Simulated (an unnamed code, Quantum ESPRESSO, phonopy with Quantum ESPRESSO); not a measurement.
**Gd (Gadolinium): frozen phonons in the unit cell**

Aim: the zone-centre modes of Gd (Gadolinium) from the forces on displaced atoms, in more than one program.

Main program and level: unnamed code; DFT PBEsol, scalar-relativistic, plane waves, norm-conserving pseudopotentials, 4f in core (first level).

## (1) Starting point

The structure is hexagonal, space group P6_3/mmc (No. 194). The conventional cell has a = 3.636 Å, b = 3.636 Å, c = 5.783 Å, α = 90.00°, β = 90.00°, γ = 120.00°. Nearest to Gd lie 12 Gd at 3.57 to 3.64 Å.

## (2) A probe with smearing

A cheap run with smearing and empty bands tells whether the crystal has a gap, which sets the smearing width and the k meshes later on.

The input, input.yaml:

```yaml
crystal:
  lattice:
    - [3.636, 0.0, 0.0]
    - [-1.818, 3.1488683682, 0.0]
    - [0.0, 0.0, 5.7826]
  atoms:
    - { symbol: Gd, position: [0.3333333333, 0.6666666667, 0.25] }
    - { symbol: Gd, position: [0.6666666667, 0.3333333333, 0.75] }
kpoints:
  mp_grid: { grid: [6, 6, 4] }
hamiltonian:
  xc: pbesol
  pseudopotentials:
    kind: nc
    paw: { Gd: "pseudopotentials/pbe/nc/lanthanide_3plus/Gd.nc.paw" }
scf:
  occupations: { method: gaussian, width: 0.1 }
output:
  forces: true
  stress: true
  eigenvalues: true
```

The run is started by

```bash
> dft run input.yaml --threads 2 --pin off --max-ram 5120MiB --backend cpu --events-out ev --progress --plain --runs-dir out
```

Numbers of over 12 decimals in the logs are rounded to 6 here.

Log:

```text
Warning: <dir> the record states the generating functional pbe (its physics header spells it `PBE`), which answers neither for hamiltonian.xc's functional nor for the pbesol family's — results may be inconsistent (PPs are generated against a specific XC)
Engine: dft, aarch64-unknown-linux-gnu
Pseudopotentials: kind: nc
Pseudopotential: Gd, nc, valence charge 11, recommended cutoff 707.496042 eV (normal), <dir>
Functional definition: PBEsol
  exchange = pbesol_x
  correlation = pbesol_c
Crystal: 2 atoms, lattice volume = 66.207 Å³
Basis set: ecut = 707.496042 eV, 2815 PW (Γ), exchange–correlation on 64×64×108 points (8 copies of the dense FFT grid, shifted against one another)
Bands: 15, of which v1, the nominal top of the filled ones, is band 11 counted from 1 (10 counted from 0)
Symmetry: 24 space group operations
Space group: P63/mmc (ITA 194), of the structure as read, at distance tolerance 4.0e-5 Å
k-points: 21 of 144
[...]
E_xc         = -555.144030
  E_vxc        = -384.345020  (∫ρ·V_xc dr)
  E_ewald      = -1567.072976
  E_smearing   = -0.027486  (= −TS)
  E_closure    = -0.000000  (closes the sum)
  Σ components = -2259.212055   (vs F -2259.212055, Δ=0.00e0)
--- Forces (eV/Å), atoms counted from 1 ---
  atom   1  Gd    -0.00000000    -0.00000000     0.00000000
  atom   2  Gd    -0.00000000     0.00000000     0.00000000
  max |Σ_I F_I| component: 4.63e-18 eV/Å
--- Stress (GPa, compression-positive) ---
       -2.320250       0.000000       0.000000
        0.000000      -2.320250       0.000000
        0.000000       0.000000      -2.872633
  P = ⅓ Tr σ = -2.5044 GPa (-25.044 kbar)
--- Band table (eV; the first three rows and the last of 21) ---
  k-point 0: bands = [... 7 lower, -11.3273, 5.3825, 7.9975, 11.5408, 11.7710, 11.7710, 11.9741, 12.4251]
  k-point 1: bands = [... 7 lower, -11.3735, 5.8203, 7.8004, 11.0364, 11.6021, 11.6232, 11.6232, 12.1136]
  k-point 2: bands = [... 7 lower, -11.4136, 6.8948, 6.8948, 10.9668, 10.9668, 11.6959, 11.6959, 11.6959]
  k-point 20: bands = [... 7 lower, -11.4646, 9.5184, 9.5184, 9.7668, 9.7668, 10.7488, 10.7488, 12.8533]
[key lines of the parts left out:]
SCF converged after 6 iterations
Free energy (F): -2259.212055 eV
Fermi energy:    10.155524 eV
```

Wall time 1.1 s (2 threads of Arm Neoverse V2, shared host); peak memory 0.29 GiB; 2.1 s of CPU time.

Worked out from the results:

* pressure: -2.504 GPa
* volume per atom: 33.10 Å³
* gap on the k-mesh: 0 eV

No gap opens on this mesh, so smearing is kept; the start stands at -2.5 GPa.

## (3) Relaxation

Harmonic phonons need atoms free of forces, and the cell at zero pressure is wanted, so the reference level first brings cell and atoms to rest.

input.yaml: that of step 2 with these lines changed.

```diff
@@ -9,3 +9,3 @@
 kpoints:
-  mp_grid: { grid: [6, 6, 4] }
+  mp_grid: { grid: [12, 12, 6] }
 hamiltonian:
@@ -21 +21,6 @@
   eigenvalues: true
+relax:
+  adjacent_minimum: "off"
+  f_tol: 0.005
+  max_steps: 80
+  cell: { stress_tol: 0.05 }
```

Log:

```text
[...]
Crystal: 2 atoms, lattice volume = 66.207 Å³
Basis set: ecut = 707.496042 eV, 2815 PW (Γ), exchange–correlation on 64×64×108 points (8 copies of the dense FFT grid, shifted against one another)
Bands: 15, of which v1, the nominal top of the filled ones, is band 11 counted from 1 (10 counted from 0)
Symmetry: 24 space group operations
[...]
k-points: 76 of 864
[...]
SCF iter   1: F=—  HF=-2259.267404 eV  |F-HF|=—  |Δ(HF+E_count)|=         —  Δρ=1.21e-2  dr2=1.43e-1  ethr=3.10e-3  ⟨swp⟩=6.6  Hψ=7238  notcnv=0
[...]
SCF iter   6: F=-2259.208908 eV  HF=-2259.208908 eV  |F-HF|=1.53e-9  |Δ(HF+E_count)|=   6.94e-8  Δρ=4.55e-6  dr2=1.22e-8  ethr=4.55e-10  ⟨swp⟩=8.4  Hψ=6911  notcnv=0
SCF 1 converged in 6 iterations: F = -2259.208908 eV  dr2 = 1.22e-8
relax step   1: F+E_penalty+E_count = -2259.20890796 eV  Δ(F+E_penalty+E_count) = +0.000e0 eV  max|allowed force component| = 1.662e-17 eV/Å  Δτ_max = 0.0000 Å  P = -2.623 GPa  Ω = 66.207 Å³  (6 SCF iters, dr2 threshold 1.00e-7 eV, accepted)
[...]
relax step   2: F+E_penalty+E_count = -2259.24854133 eV  Δ(F+E_penalty+E_count) = -3.963e-2 eV  max|allowed force component| = 2.935e-17 eV/Å  Δτ_max = 0.0000 Å  P = -0.134 GPa  Ω = 61.869 Å³  energy of the carried Pulay correction = +2.124e-5 eV  (5 SCF iters, dr2 threshold 2.00e-7 eV, accepted)
[...]
relax step   4: F+E_penalty+E_count = -2259.24863344 eV  Δ(F+E_penalty+E_count) = +1.117e-5 eV  max|allowed force component| = 1.894e-17 eV/Å  Δτ_max = 0.0000 Å  P = +0.005 GPa  Ω = 61.651 Å³  stress off target by 4.50e-2 GPa  SCF on the basis re-selected at this cell (its energy is not comparable with the rows above)  (4 SCF iters)
basis re-selected at this cell: Δ(F+E_penalty+E_count) = +1.117e-5 eV, ΔP = -0.000 GPa vs the last step (what re-selecting the basis moved, of the pressure what is left beyond the Pulay correction that the steps carried, after the strain that the cell walked since its last selection, with what the two solves' SCF thresholds leave and, on support functions, any second-order correction that the steps lacked; it is no measure of the basis error at this ecutwfc). The dense FFT grid was sized anew with the basis: this SCF ran on 32×32×50 points, the steps before it on 32×32×54, so part of this shift can come from that change (see relax.cell in the input reference). [rest of the remark cut]
SCF converged after 4 iterations
Free energy (F): -2259.248633 eV
[...]
Internal energy: -2259.227919 eV  (E = F + TS)
E sigma→0 (E₀):  -2259.238276 eV
Entropy (-TS):   -0.020714 eV (-10.357 meV/atom)
Fermi energy:    11.011475 eV
[...]
--- Stress (GPa, compression-positive) ---
       -0.014889      -0.000000       0.000000
       -0.000000      -0.014889       0.000000
        0.000000       0.000000       0.045027
  P = ⅓ Tr σ = 0.0051 GPa (0.051 kbar)
--- Band table (eV; the first three rows and the last of 76) ---
  k-point 0: bands = [... 7 lower, -10.1982, 6.1726, 8.7672, 12.6866, 12.6866, 12.7858, 12.9923, 13.4217]
  k-point 1: bands = [... 7 lower, -10.2618, 6.3922, 8.7258, 12.4372, 12.5788, 12.5788, 12.7980, 13.2411]
  k-point 2: bands = [... 7 lower, -10.2887, 6.9944, 8.4570, 11.9325, 12.3387, 12.4922, 12.4922, 12.8839]
  k-point 75: bands = [... 7 lower, -10.3721, 10.3449, 10.3449, 10.6228, 10.6228, 11.7603, 11.7603, 13.8952]
--- Relaxed structure (3 steps of the walk, 3 accepted, 1 SCFs on fresh bases) ---
  F+E_penalty+E_count = -2259.24863344 eV   max|allowed force component| = 1.894e-17 eV/Å   (the final SCF, on the basis selected at the relaxed cell)
  cell:  # Å, volume = 61.6512 Å³
    - [3.559353, 0, 0.0]
    - [-1.779677, 3.082490, 0.0]
    - [0.0, 0.0, 5.619124]
  atoms:
    - { symbol: Gd, position: [0.333333, 0.666667, 0.25] }
    - { symbol: Gd, position: [0.666667, 0.333333, 0.75] }
```

Wall time 17 s (2 threads); peak memory 0.39 GiB.

The steps of the relaxation:

| step | energy less that of the first step (eV) | largest force component (eV/Å) | pressure (GPa) | volume (Å³) |
| --- | --- | --- | --- | --- |
| 1 | 0.0000 | 0.0000 | -2.62 | 66.21 |
| 2 | -0.0396 | 0.0000 | -0.13 | 61.87 |
| 3 | -0.0397 | 0.0000 | 0.01 | 61.65 |
| 4* | -0.0397 | 0.0000 | 0.01 | 61.65 |

Relaxation steps marked * repeat the geometry before them on a plane-wave basis chosen anew for their cell, so energy and pressure can jump there.

The run keeps the 24 symmetry operations that it works with, so distortions that break them were not tested.

```csv
"conventional cell, symmetrised",before,after,change
a (Å),3.636,3.559,-2.1 %
b (Å),3.636,3.559,-2.1 %
c (Å),5.783,5.619,-2.8 %
volume (Å³/atom),33.10,30.83,-6.9 %
```

Final coordinates:

```xyz
2
Lattice="3.5594 0.0000 0.0000 -1.7797 3.0825 0.0000 0.0000 0.0000 5.6191" Properties=species:S:1:pos:R:3 pbc="T T T"
Gd    0.0000    2.0550    1.4048
Gd    1.7797    1.0275    4.2143
```

Worked out from the results:

```yaml
pressure: 0.005083 GPa
volume_per_atom: 30.83 Å³
```

## (4) Tight relaxation

Linear response wants forces and stress near zero, so the relaxation is tightened. Mesh or smearing change with it, which can move the cell a little.

input.yaml, the sections that differ from step 3:

```yaml
crystal:
  lattice:
    - [3.5593530316, 0.0, 0.0]
    - [-1.7796765158, 3.0824901464, 0.0]
    - [0.0, 0.0, 5.6191244872]
  atoms:
    - { symbol: Gd, position: [0.3333333333, 0.6666666667, 0.25] }
    - { symbol: Gd, position: [0.6666666667, 0.3333333333, 0.75] }
scf:
  occupations: { method: methfessel_paxton, width: 0.15 }
relax:
  adjacent_minimum: "off"
  f_tol: 0.001
  max_steps: 60
  cell: { stress_tol: 0.01 }
# kpoints, hamiltonian, output: as in step 3
```

Log:

```text
[...]
Crystal: 2 atoms, lattice volume = 61.651 Å³
Basis set: ecut = 707.496042 eV, 2671 PW (Γ), exchange–correlation on 64×64×100 points (8 copies of the dense FFT grid, shifted against one another)
Bands: 15, of which v1, the nominal top of the filled ones, is band 11 counted from 1 (10 counted from 0)
Symmetry: 24 space group operations
[...]
k-points: 76 of 864
[...]
SCF iter   1: F=—  HF=-2259.301008 eV  |F-HF|=—  |Δ(HF+E_count)|=         —  Δρ=1.29e-2  dr2=1.39e-1  ethr=3.10e-3  ⟨swp⟩=6.6  Hψ=7154  notcnv=0
[...]
SCF iter   6: F=-2259.239515 eV  HF=-2259.239515 eV  |F-HF|=1.43e-9  |Δ(HF+E_count)|=   1.17e-8  S|Δr|=    0.00e0  Δρ=4.12e-6  dr2=9.47e-9  ethr=4.55e-10  ⟨swp⟩=8.4  Hψ=6896  notcnv=0
SCF 1 converged in 6 iterations: F = -2259.239515 eV  dr2 = 9.47e-9
relax step   1: F+E_penalty+E_count = -2259.23951478 eV  Δ(F+E_penalty+E_count) = +0.000e0 eV  max|allowed force component| = 1.330e-17 eV/Å  Δτ_max = 0.0000 Å  P = -0.014 GPa  Ω = 61.651 Å³  (6 SCF iters, dr2 threshold 1.00e-7 eV, accepted)
[...]
relax step   2: F+E_penalty+E_count = -2259.23952590 eV  Δ(F+E_penalty+E_count) = -1.112e-5 eV  max|allowed force component| = 5.782e-18 eV/Å  Δτ_max = 0.0000 Å  P = -0.003 GPa  Ω = 61.630 Å³  energy of the carried Pulay correction = +1.061e-7 eV  (3 SCF iters, dr2 threshold 3.10e-9 eV, accepted)
[...]
relax step   5: F+E_penalty+E_count = -2259.23953003 eV  Δ(F+E_penalty+E_count) = +1.858e-7 eV  max|allowed force component| = 1.503e-17 eV/Å  Δτ_max = 0.0000 Å  P = +0.008 GPa  Ω = 61.605 Å³  stress off target by 8.22e-3 GPa  SCF on the basis re-selected at this cell (its energy is not comparable with the rows above)  (4 SCF iters)
[...]
SCF converged after 4 iterations
Stability not checked: this state was not tested for a lower state beside it, because cold or Methfessel-Paxton smearing, or corrected tetrahedra, fill the levels in a way that the test cannot read (fill_not_monotonic; see scf.lower_state_search)
Free energy (F): -2259.239530 eV
[...]
Internal energy: -2259.235203 eV  (E = F + TS)
E sigma→0 (E₀):  -2259.238448 eV
Entropy (-TS):   -0.004327 eV (-2.164 meV/atom)
Fermi energy:    11.023885 eV
[...]
--- Stress (GPa, compression-positive) ---
        0.008219      -0.000000       0.000000
       -0.000000       0.008219       0.000000
        0.000000       0.000000       0.008050
  P = ⅓ Tr σ = 0.0082 GPa (0.082 kbar)
--- Band table (eV; the first three rows and the last of 76) ---
  k-point 0: bands = [... 7 lower, -10.1872, 6.1811, 8.7734, 12.6996, 12.6996, 12.7865, 12.9880, 13.4312]
  k-point 1: bands = [... 7 lower, -10.2495, 6.4003, 8.7313, 12.4396, 12.5937, 12.5937, 12.7947, 13.2524]
  k-point 2: bands = [... 7 lower, -10.2761, 7.0014, 8.4617, 11.9368, 12.3382, 12.5085, 12.5085, 12.8980]
  k-point 75: bands = [... 7 lower, -10.3617, 10.3544, 10.3544, 10.6335, 10.6335, 11.7710, 11.7710, 13.9022]
--- Relaxed structure (4 steps of the walk, 4 accepted, 1 SCFs on fresh bases) ---
[...]
cell:  # Å, volume = 61.6054 Å³
    - [3.556383, 0, 0.0]
    - [-1.778191, 3.079918, 0.0]
    - [0.0, 0.0, 5.624333]
  atoms:
    - { symbol: Gd, position: [0.333333, 0.666667, 0.25] }
    - { symbol: Gd, position: [0.666667, 0.333333, 0.750000] }
```

It took 19 s on 2 threads; peak memory 0.38 GiB.

Little changed from the start: no atom moved by 0.005 Å and no cell edge by 0.1 %.

Numbers from this step:

| Property | Result |
| --- | --- |
| pressure | 0.008163 GPa |
| volume per atom | 30.80 Å³ |

The pressure is down to 0.008 GPa, small enough for phonons.

## (5) Reference phonons by linear response

Linear response needs no supercell and no finite shift, so it serves as the reference.

input.yaml, the sections that differ from step 4:

```yaml
crystal:
  lattice:
    - [3.5563829457, 0.0, 0.0]
    - [-1.7781914729, 3.0799179766, 0.0]
    - [0.0, 0.0, 5.624332792]
  atoms:
    - { symbol: Gd, position: [0.3333333333, 0.6666666667, 0.25] }
    - { symbol: Gd, position: [0.6666666667, 0.3333333333, 0.75] }
scf:
  occupations: { method: fermi_dirac, width: 0.1 }
output:
  eigenvalues: true
phonons:
  method: dfpt
# kpoints, hamiltonian: as in step 4
# relax: removed
```

Log:

```text
[...]
zone centre: on kpoints.mp_grid the ground state, and the responses unless they are solved on pairs of k-points, stand on 172 of the mesh's 864 k-points, reduced under 4 symmetry operations, with k and −k counted as one. Each operation leaves every solved displacement unchanged or reverses it
[...]
Crystal: 2 atoms, lattice volume = 61.605 Å³
Basis set: ecut = 707.496042 eV, 2671 PW (Γ), exchange–correlation on 64×64×100 points (8 copies of the dense FFT grid, shifted against one another)
Bands: 15, of which v1, the nominal top of the filled ones, is band 11 counted from 1 (10 counted from 0)
Symmetry: 24 space group operations
k-points: 172 of 864 (irreducible under 4 space group operations, time reversal used)
[...]
SCF iter   1: F=—  HF=-2259.359041 eV  |F-HF|=—  |Δ(HF+E_count)|=         —  Δρ=1.29e-2  dr2=1.38e-1  ethr=3.10e-3  ⟨swp⟩=6.8  Hψ=16804  notcnv=0
[...]
SCF iter   8: F=-2259.298268 eV  HF=-2259.298268 eV  |F-HF|=9.09e-13  |Δ(HF+E_count)|=  1.10e-10  Δρ=9.55e-8  dr2=3.90e-12  ethr=1.00e-12  ⟨swp⟩=6.4  Hψ=19207  notcnv=0
SCF 1 converged in 8 iterations: F = -2259.298268 eV  dr2 = 3.90e-12
DFPT response loops at Γ: preconditioner auto → Kerker (q_TF=auto, 2.298 Å⁻¹) (partly filled bands, converged f_vac=0.000); β = 1.00, the filter's whole step (`scf.mixing.beta` (0.50) is not read by the response loops under this deck's `scf.mixing.preconditioner`; to damp them name `kerker` or `kerker_dos`, under which they read `scf.mixing.beta`, and type it under 1.00, their step now; both keys bind the ground state too); Broyden in place of MSR1
SCF converged after 8 iterations
Free energy (F): -2259.298268 eV
[...]
Internal energy: -2259.189002 eV  (E = F + TS)
E sigma→0 (E₀):  -2259.243635 eV
Entropy (-TS):   -0.109266 eV (-54.633 meV/atom)
Fermi energy:    11.004365 eV
[...]
--- Band table (eV; the first three rows and the last of 172) ---
  k-point 0: bands = [... 7 lower, -10.1882, 6.1813, 8.7764, 12.7027, 12.7027, 12.7842, 12.9880, 13.4349]
  k-point 1: bands = [... 7 lower, -10.2453, 6.4005, 8.7342, 12.4375, 12.5963, 12.5963, 12.7948, 13.2558]
  k-point 2: bands = [... 7 lower, -10.2719, 7.0019, 8.4638, 11.9354, 12.3383, 12.5108, 12.5108, 12.9008]
  k-point 171: bands = [... 7 lower, -10.3741, 9.7039, 9.7039, 11.1725, 11.1725, 11.7621, 11.7621, 13.6288]
--- Phonons (Γ-DFPT): 2 representative perturbations + reference, on 172 of 864 k-points (Σ response iterations 6) ---
  k mesh reduced under 4 symmetry operations, with k and −k counted as one. Each operation leaves every solved displacement unchanged or reverses it
  ASR residual: 6.204e-4 → 0.000e0 eV/Å²; symmetrization residual: 1.458e-10 eV/Å²
  ASR residual per site (eV/Å²): 6.20e-4 6.20e-4
  Γ frequencies (cm⁻¹): 0.00 0.00 0.00 54.91 54.91 99.47
  non-analytic LO–TO correction: not included (Born effective charges unavailable; polar crystals: no LO–TO splitting at Γ)
```

Run time: 34 s. Hardware: 2 threads; peak memory 1.2 GiB; 68 s of CPU time.

Worked out from the results:

```yaml
sum_rule_residual_before_enforcement: 6.20e-4 eV/Å²
highest_optical_zone_centre_mode_no_lo_to_term: 99.47 cm⁻¹
lowest_optical_zone_centre_mode: 54.91 cm⁻¹
```

No LO-TO term; unit eigenvectors of the mass-weighted matrix. Modes at Γ:

| mode | frequency (cm⁻¹) |
| --- | --- |
| 1 | 0.0 |
| 2 | 0.0 |
| 3 | 0.0 |
| 4 | 54.9 |
| 5 | 54.9 |
| 6 | 99.5 |

Displacements in mode 4 (54.9 cm⁻¹), the largest set to 1:
```
Gd1  0.00  1.00  0.00
Gd2  0.00 -1.00  0.00
```

Displacements in mode 6 (99.5 cm⁻¹), the largest set to 1:
```
Gd1  0.00  0.00 -1.00
Gd2  0.00  0.00  1.00
```

The lowest optical mode at Γ lies at 55 cm⁻¹.

## (6) Forces on displaced atoms, Quantum ESPRESSO PBEsol

At the zone centre all cells move alike, so single atoms of the unit cell are moved, by 0.02 Å along the few directions that symmetry leaves unlike. Plane waves with 4f in core potentials: the basis doesn't move with the atoms and converges with the cutoff.

This step: DFT PBEsol, scalar-relativistic, plane waves, PseudoDojo norm-conserving, 4f in core pseudopotentials (Quantum ESPRESSO 7.5).

The input, forces.py:

```python
import os
import numpy as np
from ase.io import read, write
from ase.calculators.espresso import Espresso, EspressoProfile
from glob import glob

def calculator(label):
    return Espresso(profile=EspressoProfile(command='mpirun -n 2 pw.x -nk 2', pseudo_dir=os.path.abspath('pseudo')), directory=label,
                    pseudopotentials={'Gd': 'Gd.upf'}, kpts=(12, 12, 6),
                    input_data=dict(ecutwfc=44.0, ecutrho=176.0, occupations='smearing', smearing='fd', degauss=0.00735, conv_thr=1e-10,
                                    mixing_beta=0.7, electron_maxstep=200, tprnfor=True, tstress=False, input_dft='pbesol'))

forces = []
for name in sorted(glob('POSCAR-*')):
    atoms = read(name, format='vasp')
    atoms.calc = calculator(name.replace('POSCAR', 'disp'))
    forces.append(atoms.get_forces())
    print(name, 'energy', round(atoms.get_potential_energy(), 6), 'eV  largest force', round(float(abs(forces[-1]).max()), 5), 'eV/A', flush=True)
np.save('forces.npy', np.array(forces))
```

The input, POSCAR:

```
Gd
 1.0000000000000000
     3.5563829457412703   -0.0000000000000000    0.0000000000000000
    -1.7781914728706352    3.0799179765976752    0.0000000000000000
     0.0000000000000000    0.0000000000000000    5.6243327919949060
 Gd 
   2
Direct
  0.3333333333333334  0.6666666666666667  0.2500000000000000
  0.6666666666666667  0.3333333333333334  0.7500000000000001
```

The input, displace.py:

```python
import phonopy
from phonopy.interface.calculator import read_crystal_structure, write_supercells_with_displacements

cell, info = read_crystal_structure('POSCAR', interface_mode='vasp')
ph = phonopy.Phonopy(cell, supercell_matrix=[1, 1, 1], primitive_matrix='P')
ph.generate_displacements(distance=0.02)
write_supercells_with_displacements('vasp', ph.supercell, ph.supercells_with_displacements)
ph.save('phonopy_disp.yaml')
print(len(ph.supercells_with_displacements), 'displaced supercells of', len(ph.supercell), 'atoms')
```

The run is started by

```bash
> python displace.py
> python forces.py
```

Log:

```text
POSCAR-001 energy -2259.399534 eV  largest force 0.04906 eV/A
```

The largest force component is 0.049 eV/Å.

[end of part 1 of 2]

[Host names and launcher messages were left out of these logs when they were recorded.]

[Logs are printed without paths, hosts, clocks, repeated set-up lines and the standing remarks that a program may print on its own settings, such as how far it seeks lower states.]

[Hosts, paths, dates, database ids (printed as entryN), source tags and the programs' standing remarks are cut or masked in the printed files.]
